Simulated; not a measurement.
## Mn3AgN: parallel and opposed starts

A self-consistent run ends on one state, which hangs on the start. Several orders of Mn3AgN are therefore started and their energies compared.

Program: an electronic-structure code. Level of theory: PBEsol; plane-wave spin-polarised DFT, collinear, PAW, self-consistent single point; PAW set soft_1. Results are calculated unless marked as measured.

This is a report of a sequence of runs, with most program output left out.

### Step 1. Set-up

Symmetry: Pm-3m, No. 221, cubic system. Conventional cell: a = 4.020 Å, b = 4.020 Å, c = 4.020 Å, α = 90.00°, β = 90.00°, γ = 90.00°. Mn has 2 N at 2.01 Å nearest. Nearest to Ag lie 12 Mn at 2.84 Å. N has 6 Mn at 2.01 Å nearest. Farther neighbours and most contacts between anions are not listed.

### Step 2. Start 1: ferro +++

The first start has every moment pointing the same way.

The input, input.yaml:

```yaml
crystal:
  lattice:
    - [4.0195, 0.0, 0.0]
    - [0.0, 4.0195, 0.0]
    - [0.0, 0.0, 4.0195]
  atoms:
    - { symbol: Mn, position: [0.0, 0.5, 0.5], spin: 3.5 }
    - { symbol: Mn, position: [0.5, 0.0, 0.5], spin: 3.5 }
    - { symbol: Mn, position: [0.5, 0.5, 0.0], spin: 3.5 }
    - { symbol: Ag, position: [0.0, 0.0, 0.0] }
    - { symbol: "N", position: [0.5, 0.5, 0.5] }
magnetization:
  spin_polarized: true
kpoints:
  mp_grid: { grid: [10, 10, 10] }
hamiltonian:
  xc: pbesol
  pseudopotentials: { kind: paw, paw: { folder: soft_1 }, xc_functional: pbe }
scf:
  occupations: { method: fermi_dirac, width: 0.1 }
  lower_state_search: "off"
checkpoint:
  write: ground.run
  compress: false
  write_wavefunctions: false
  write_every: 100000
```

Launch:

```console
> dft run input.yaml --threads 4 --pin off --max-ram 8192MiB --backend cpu --events-out ev --progress --plain --runs-dir out
```

Elapsed: 6.4 s, on 4 threads of Arm Neoverse V1, shared host; peak memory 0.55 GiB; 24 s of CPU time.

Site moment by atom:

| atom | site moment (μB) |
| --- | --- |
| Mn1 | 2.87 |
| Mn2 | 2.87 |
| Mn3 | 2.87 |
| Ag4 | 0.06 |
| N5 | -0.08 |

The run ends ferromagnetic, with moments up to 2.87 μB.

### Step 3. Start 2: ferri ++−

Opposed moments come next; the k mesh has the same density, so that energies compare.

input.yaml, as its differences from that of step 2:

```diff
@@ -8,3 +8,3 @@
     - { symbol: Mn, position: [0.5, 0.0, 0.5], spin: 3.5 }
-    - { symbol: Mn, position: [0.5, 0.5, 0.0], spin: 3.5 }
+    - { symbol: Mn, position: [0.5, 0.5, 0.0], spin: -3.5 }
     - { symbol: Ag, position: [0.0, 0.0, 0.0] }
```

It took 15 s on 4 threads; peak memory 0.79 GiB; 56 s of CPU time.

Site moment by atom:

| atom | site moment (μB) |
| --- | --- |
| Mn1 | 2.82 |
| Mn2 | 2.82 |
| Mn3 | -2.87 |
| Ag4 | 0.01 |
| N5 | -0.02 |

The run ends ferrimagnetic, with moments up to 2.87 μB, 17.0 meV an atom below the first run in free energy.

### Step 4. Start 3: antiferro q=(0,1/2,1/2) +−+−+−

Wavevectors q are in fractions of the reciprocal vectors of the first cell as typed.

The cell is doubled to 10 atoms to hold this order.

input.yaml, the sections that differ from step 3:

```yaml
crystal:
  lattice:
    - [4.0195, 0.0, 0.0]
    - [0.0, 8.039, 0.0]
    - [0.0, 4.0195, 4.0195]
  atoms:
    - { symbol: Mn, position: [0.0, 0.0, 0.5], spin: 3.5 }
    - { symbol: Mn, position: [0.0, 0.5, 0.5], spin: -3.5 }
    - { symbol: Mn, position: [0.5, 0.75, 0.5], spin: 3.5 }
    - { symbol: Mn, position: [0.5, 0.25, 0.5], spin: -3.5 }
    - { symbol: Mn, position: [0.5, 0.25, 0.0], spin: 3.5 }
    - { symbol: Mn, position: [0.5, 0.75, 0.0], spin: -3.5 }
    - { symbol: Ag, position: [0.0, 0.0, 0.0] }
    - { symbol: Ag, position: [0.0, 0.5, 0.0] }
    - { symbol: "N", position: [0.5, 0.0, 0.5] }
    - { symbol: "N", position: [0.5, 0.5, 0.5] }
kpoints:
  mp_grid: { grid: [10, 5, 10] }
# magnetization, hamiltonian, scf, checkpoint: as in step 3
```

Run time: 60 s. Hardware: 4 threads; peak memory 1.7 GiB; 4 min of CPU time.

Site moment by atom:

| atom | site moment (μB) |
| --- | --- |
| Mn1 | 2.89 |
| Mn2 | -2.89 |
| Mn3 | 2.64 |
| Mn4 | -2.64 |
| Mn5 | 2.64 |
| Mn6 | -2.64 |
| Ag7 | -0.01 |
| Ag8 | 0.01 |
| N9 | -0.02 |
| N10 | 0.02 |

The run ends antiferromagnetic, with moments up to 2.89 μB, 8.66 meV an atom below the first run in free energy.

### Step 5. Run 4 (antiferro q=(0,0,1/2) +−+−+−)

A self-consistent run from these starting moments shows which magnetic state they lead to.

The cell is doubled to 10 atoms to hold this order.

This run holds the same structure in another cell (b 8.039 → 4.019 Å, c 5.684 → 8.039 Å, α 45.0 → 90.0°).

input.yaml, the sections that differ from step 4:

```yaml
crystal:
  lattice:
    - [4.0195, 0.0, 0.0]
    - [0.0, 4.0195, 0.0]
    - [0.0, 0.0, 8.039]
  atoms:
    - { symbol: Mn, position: [0.0, 0.5, 0.25], spin: 3.5 }
    - { symbol: Mn, position: [0.0, 0.5, 0.75], spin: -3.5 }
    - { symbol: Mn, position: [0.5, 0.0, 0.25], spin: 3.5 }
    - { symbol: Mn, position: [0.5, 0.0, 0.75], spin: -3.5 }
    - { symbol: Mn, position: [0.5, 0.5, 0.0], spin: 3.5 }
    - { symbol: Mn, position: [0.5, 0.5, 0.5], spin: -3.5 }
    - { symbol: Ag, position: [0.0, 0.0, 0.0] }
    - { symbol: Ag, position: [0.0, 0.0, 0.5] }
    - { symbol: "N", position: [0.5, 0.5, 0.25] }
    - { symbol: "N", position: [0.5, 0.5, 0.75] }
kpoints:
  mp_grid: { grid: [10, 10, 5] }
# magnetization, hamiltonian, scf, checkpoint: as in step 4
```

It took 33 s on 4 threads; peak memory 1.2 GiB.

The run ends antiferromagnetic, with moments up to 2.91 μB, 8.65 meV an atom below the first run in free energy.

### Step 6. Run 5 (antiferro q=(1/2,1/2,1/2) +−+−+−)

The density is converged from the given moments; the state reached depends on that start.

This order needs a doubled cell of 10 atoms.

This run holds the same structure in another cell (a 4.019 → 8.039 Å, b 4.019 → 5.684 Å, c 8.039 → 5.684 Å, α 90.0 → 60.0°, β 90.0 → 45.0°, γ 90.0 → 45.0°).

input.yaml, the sections that differ from step 5:

```yaml
crystal:
  lattice:
    - [8.039, 0.0, 0.0]
    - [4.0195, 4.0195, 0.0]
    - [4.0195, 0.0, 4.0195]
  atoms:
    - { symbol: Mn, position: [0.5, 0.5, 0.5], spin: 3.5 }
    - { symbol: Mn, position: [0.0, 0.5, 0.5], spin: -3.5 }
    - { symbol: Mn, position: [0.0, 0.0, 0.5], spin: 3.5 }
    - { symbol: Mn, position: [0.5, 0.0, 0.5], spin: -3.5 }
    - { symbol: Mn, position: [0.0, 0.5, 0.0], spin: 3.5 }
    - { symbol: Mn, position: [0.5, 0.5, 0.0], spin: -3.5 }
    - { symbol: Ag, position: [0.0, 0.0, 0.0] }
    - { symbol: Ag, position: [0.5, 0.0, 0.0] }
    - { symbol: "N", position: [0.75, 0.5, 0.5] }
    - { symbol: "N", position: [0.25, 0.5, 0.5] }
kpoints:
  mp_grid: { grid: [5, 10, 10] }
# magnetization, hamiltonian, scf, checkpoint: as in step 5
```

Elapsed: 14 s, on 4 threads; peak memory 1.2 GiB.

The run ends antiferromagnetic, with moments up to 2.69 μB, 29.3 meV an atom above the first run in free energy.

### Step 7. Ranking

Lowest of the starts tried; no proof of the ground state. Ranking, by row:

| typed order | final state | order kept | energy over the lowest (meV an atom) | energy (meV a magnetic atom) | largest moment (μB) | net moment (μB a cell) | atoms |
| --- | --- | --- | --- | --- | --- | --- | --- |
| ferri ++- | ferrimagnetic | yes | 0 | 0 | 2.874 | 3.16 | 5 |
| antiferro q=(0,1/2,1/2) +-+-+- | antiferromagnetic | yes | 8.324 | 13.87 | 2.892 | 0 | 10 |
| antiferro q=(0,0,1/2) +-+-+- | antiferromagnetic | yes | 8.334 | 13.89 | 2.907 | 0 | 10 |
| ferro +++ | ferromagnetic | yes | 16.99 | 28.31 | 2.87 | 9.794 | 5 |
| antiferro q=(1/2,1/2,1/2) +-+-+- | antiferromagnetic | yes | 46.26 | 77.1 | 2.69 | 0 | 10 |

### Step 8. Against a Heisenberg model

Couplings from a run on the lowest state (constrained moments), for some of the shells:

| pair | distance (Å) | mean J (meV) | range within the shell (meV) |
| --- | --- | --- | --- |
| Mn–Mn | 2.84 | -2.08 | 15 |
| Mn–Mn | 4.02 | -0.0483 | 9.7 |
| Mn–Mn | 4.92 | 2.05 | 2.3 |
| Mn–Mn | 5.68 | 0.930 | 9.4 |
| Mn–Mn | 6.36 | 0.215 | 5.0 |
| Mn–Mn | 6.96 | 0.452 | 0.33 |
| Mn–Mn | 7.52 | -0.681 | 0.23 |
| Mn–Mn | 8.04 | 0.938 | 2.1 |

With E = −Σ J e·e over ordered pairs, summed pair by pair out to 8.53 Å, the orders cost (meV a magnetic atom):

| typed order | self-consistent | from the couplings |
| --- | --- | --- |
| ferri ++- | 0.0 | 0.0 |
| antiferro q=(0,1/2,1/2) +-+-+- | 13.9 | -80.2 |
| antiferro q=(0,0,1/2) +-+-+- | 13.9 | -13.8 |
| ferro +++ | 28.3 | -91.0 |
| antiferro q=(1/2,1/2,1/2) +-+-+- | 77.1 | -87.4 |

### Step 9. What came out

```yaml
lowest_state_found: ferrimagnetic (typed ferri ++−)
largest_site_moment_in_that_state: 2.87 μB
net_moment_a_cell_in_that_state: 3.16 μB
next_state: antiferromagnetic, 13.9 meV a magnetic atom higher
```

**Reading.** Of the runs that finished, the ferrimagnetic state from the start «ferri ++−» lies lowest, with moments up to 2.87 μB, 14 meV a magnetic atom below the next, an antiferromagnetic state. A coupling run on the lowest state with moments reads a negative rotation (-554 meV a cell at q = (0.00, 0.00, 0.00) of its cell, a point of a coarse mesh), so another order, collinear or not, may lie lower; for orders in the ranking the self-consistent energies outweigh this reading. The couplings rank the orders otherwise than the self-consistent runs; why was not tested. These are free energies at a smearing of 0.1 eV.

**Limits.** Only free energies at a smearing of 0.1 eV are compared; with states at the Fermi level the differences shift at zero width. Only the starts of this study were tried; further patterns, canted and longer-period orders are not in the ranking. The cell is a database entry; whether it is the phase that this substance takes at low temperature was not checked, so the results belong to this structure alone. The program's own search for lower states was off in the run that this rests on.

[Logs and program files are shortened in this print: banners, set-up blocks, solver, clock and traceback lines can be left out without a mark of their own.]

[Logs are printed without paths, hosts, clocks, repeated set-up lines and the standing remarks that a program may print on its own settings, such as how far it seeks lower states.]

[Hosts, paths, dates, database ids (printed as entryN), source tags and the programs' standing remarks are cut or masked in the printed files.]

[Where a cell is said to come from a database of computed structures, the database is the Materials Project.]
